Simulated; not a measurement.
**Sr2CoCl2O2: checking a spin model with pencil and paper**

Task: from a short table of exchange couplings for Sr2CoCl2O2, derive the molecular field and what follows from it.

Method: PBEsol with U = 3.5 eV on Co d; plane-wave spin-polarised DFT, collinear, default PAW files, exchange couplings from one run's states.

In doubt: couplings from runs with rigid moments are approximate, which bears on exchange couplings and what follows from them.

### Step 1. The structure

Symmetry: I4/mmm, No. 139, tetragonal system. The conventional cell has a = 4.040 Å, b = 4.040 Å, c = 15.251 Å, α = 90.00°, β = 90.00°, γ = 90.00°. Nearest to Sr lie 4 O at 2.60 Å and 5 Cl at 3.06 to 3.24 Å and 1 Sr at 3.28 Å. Nearest to Co lie 4 O at 2.02 Å and 2 Cl at 2.74 Å. Nearest to Cl lie 1 Co at 2.74 Å and 5 Sr at 3.06 to 3.24 Å. O has 2 Co at 2.02 Å and 4 Sr at 2.60 Å nearest. Farther neighbours and most contacts between anions are not listed.

Coordinates:

```cif
data_structure
_symmetry_space_group_name_H-M 'P 1'
_symmetry_Int_Tables_number 1
_cell_length_a 8.1430
_cell_length_b 8.1430
_cell_length_c 16.2861
_cell_angle_alpha 151.273
_cell_angle_beta 151.273
_cell_angle_gamma 41.075
_cell_volume 248.93
loop_
_atom_site_label
_atom_site_type_symbol
_atom_site_fract_x
_atom_site_fract_y
_atom_site_fract_z
_atom_site_occupancy
Sr1 Sr 0.39250 0.39250 0.00000 1
Sr2 Sr 0.39250 0.39250 0.50000 1
Sr3 Sr 0.60750 0.60750 0.00000 1
Sr4 Sr 0.60750 0.60750 0.50000 1
Co5 Co 0.00000 0.00000 0.00000 1
Co6 Co 0.00000 0.00000 0.50000 1
Cl7 Cl 0.82020 0.82020 0.00000 1
Cl8 Cl 0.82020 0.82020 0.50000 1
Cl9 Cl 0.17980 0.17980 0.00000 1
Cl10 Cl 0.17980 0.17980 0.50000 1
O11 O 0.00000 0.50000 0.25000 1
O12 O 0.00000 0.50000 0.75000 1
O13 O 0.50000 0.00000 0.25000 1
O14 O 0.50000 0.00000 0.75000 1
```

### Step 2. What the run gave

File input.yaml:

```yaml
crystal:
  lattice:
    - [-2.0200396031, 2.0200396031, 7.625490793]
    - [2.0200396031, -2.0200396031, 7.625490793]
    - [4.0400792062, 4.0400792062, -15.250981586]
  atoms:
    - { symbol: Sr, position: [0.39250287, 0.39250287, 0.0] }
    - { symbol: Sr, position: [0.39250287, 0.39250287, 0.5] }
    - { symbol: Sr, position: [0.60749713, 0.60749713, 0.0] }
    - { symbol: Sr, position: [0.60749713, 0.60749713, 0.5] }
    - { symbol: Co, position: [0.0, 0.0, 0.0], spin: 2.4 }
    - { symbol: Co, position: [0.0, 0.0, 0.5], spin: -2.4 }
    - { symbol: Cl, position: [0.82020383, 0.82020383, 0.0] }
    - { symbol: Cl, position: [0.82020383, 0.82020383, 0.5] }
    - { symbol: Cl, position: [0.17979617, 0.17979617, 0.0] }
    - { symbol: Cl, position: [0.17979617, 0.17979617, 0.5] }
    - { symbol: O, position: [0.0, 0.5, 0.25] }
    - { symbol: O, position: [0.0, 0.5, 0.75] }
    - { symbol: O, position: [0.5, 0.0, 0.25] }
    - { symbol: O, position: [0.5, 0.0, 0.75] }
magnetization:
  spin_polarized: true
kpoints:
  mp_grid: { grid: [10, 10, 5] }
  band_path:
    path:
      - [0.0, 0.0, 0.0]
      - [-0.5, -0.5, 1.0]
      - [-0.2850876409, -0.7149123591, 1.0]
      - [0.2850876409, -0.2850876409, 0.0]
      - [0.0, 0.0, 0.0]
      - [0.0, 0.0, -0.5]
      - [0.2850876409, -0.2850876409, -0.5]
    npoints: 11
hamiltonian:
  xc: pbesol
  hubbard:
    sites: [{ species: Co, l: d, u_eff: 3.5, starting_ns: occupation_matrices }]
    projectors: ortho-atomic
scf:
  occupations: { method: fermi_dirac, width: 0.1 }
  lower_state_search: "off"
output:
  write_bands: true
  eigenstates:
    nscf_kmesh: { grid: [10, 10, 5] }
    top_band: c126
    exchange_couplings: { magnetic: [{ species: Co }], moments: rigid }
checkpoint:
  read: ground.run
```

Started as:

```sh
$ dft run input.yaml --threads 4 --pin off --max-ram 8192MiB --backend cpu --events-out ev --progress --plain --runs-dir out
```

Numbers of over 12 decimals in the logs are rounded to 6 here.

Output:

```text
[...]
k-point 1 ↑: bands = [... 59 lower, 7.2780, 7.9196, 7.9330, 7.9515, 10.6845, 11.1008, 12.0197, 12.2713, ... 13 higher]
  k-point 2 ↑: bands = [... 59 lower, 6.9463, 7.7022, 7.7680, 8.3710, 10.7359, 11.1343, 11.6651, 13.1836, ... 13 higher]
  k-point 92 ↓: bands = [... 59 lower, 6.9432, 7.6342, 7.7714, 8.3612, 10.7221, 11.1864, 11.6555, 12.5299, ... 13 higher]
Occupation matrices written to <dir>
[key lines of the parts left out:]
SCF converged after 14 iterations
Magnetization: 0.0000 μB (63.0000 up, 63.0000 down)
Free energy (F): -30658.828697 eV
Fermi energy:    9.468389 eV
```

Wall time 3.4 min (4 threads of AMD EPYC 9R14 (Zen 4), shared host); peak memory 5.5 GiB.

This run about the antiferromagnetic state, at rigid moments, gave the couplings below. The convention is E = −Σ J_ij e_i·e_j over ordered pairs of unit vectors, so every pair counts twice and J > 0 favours parallel moments. The Co atoms that carry the moments see the same couplings, so one of them stands for all; s is +1 for neighbours whose moment is parallel in this state and −1 for opposed ones.

```tsv
distance (Å)	neighbours z	s	J (meV)
4.04	4	-1	-11.9
5.71	4	+1	0.498
```

Shells beyond 5.71 Å are left out: from this cut on the running sum stays, over the next shells, within 2.5 % of the sum out to 11.4 Å, so closeness to the program's value is partly built in; the exercise shows the formula.

### Step 3. The molecular field

In mean field each spin sees h = 2 J₀ m along its own direction, with J₀ = Σ z s J (the 2 comes from counting each pair twice). For classical unit spins m = coth x − 1/x with x = h/k_BT, which is x/3 for small x, so order sets in at k_BT = 2 J₀/3.

| distance (Å) | z × s × J | term (meV) | running J₀ (meV) | 2 J₀/3k_B (K) |
| --- | --- | --- | --- | --- |
| 4.04 | 4 × (-1) × (-11.9) | 47.6 | 47.6 | 368 |
| 5.71 | 4 × (+1) × (0.498) | 1.99 | 49.6 | 384 |

With k_B = 0.08617 meV/K: T = 2 × 49.59 / (3 × 0.08617) = 384 K. The program, summing all shells, gives 389 K.

### Step 4. Energies of other orders

The energy of a collinear order is −Σ z s J a spin, with the signs s of that order. Summed by program over every pair out to 11.4 Å, against the free energies of self-consistent runs at a smearing of 0.1 eV (meV a magnetic atom, above «antiferro q=(0,0,1/2) +−»; q in fractions of the reciprocal vectors of the smallest cell):

| typed order | from the couplings | self-consistent | largest moment (μB) |
| --- | --- | --- | --- |
| antiferro q=(0,1/2,0) +− | 52.4 | 53.8 | 2.44 |
| ferro + | 97.0 | 123 | 2.46 |

### Step 5. Results

```
J₀ from the table                     : 49.6 meV
mean-field temperature by hand        : 384 K
mean-field temperature of the program : 389 K
```

The table gives J₀ = 49.6 meV and a mean-field temperature of 384 K, 1.3 % from the program's value. Summed by distance, the neighbours at 4.04 Å support the order most, with 47.6 meV. The couplings miss the energies of the other orders by up to 21 %; leaving out the last 1 Å of pairs moves the sums by under 0.01 meV. Couplings as large as those listed do not join the spins in all three directions, so the real order hangs on weaker ones, and an isotropic model of layers or chains alone would not order above 0 K. Mean field leaves out fluctuations and overshoots; the program gave no Tyablikov temperature for this state.

Caveats: Couplings at another state differ pair by pair by 37 % of their summed size (both at rigid moments), so a Heisenberg model is only rough here. This exercise is set only for crystals whose listed pairs give the program's mean-field value within 4 %, so that agreement is no test of the method. Temperatures are for classical spins of fixed length. Couplings at rigid moments can miss size and sign. The cell is a computed entry of a database, at its computed volume; whether it is the phase that this substance takes at low temperature was not checked, so the results belong to this structure alone. Left out of this account: 3 Monte Carlo runs that failed a check (kept pairs that miss the full mean field or do not join the spins in all directions, a cold end out of equilibrium, or a doubtful anisotropy). The program's own search for lower states was off in the run that this rests on.

[Logs and program files are shortened in this print: banners, set-up blocks, solver, clock and traceback lines can be left out without a mark of their own.]

[Logs are printed without paths, hosts, clocks, repeated set-up lines and the standing remarks that a program may print on its own settings, such as how far it seeks lower states.]

[Hosts, paths, dates, database ids (printed as entryN), source tags and the programs' standing remarks are cut or masked in the printed files.]

[Where a cell is said to come from a database of computed structures, the database is the Materials Project.]
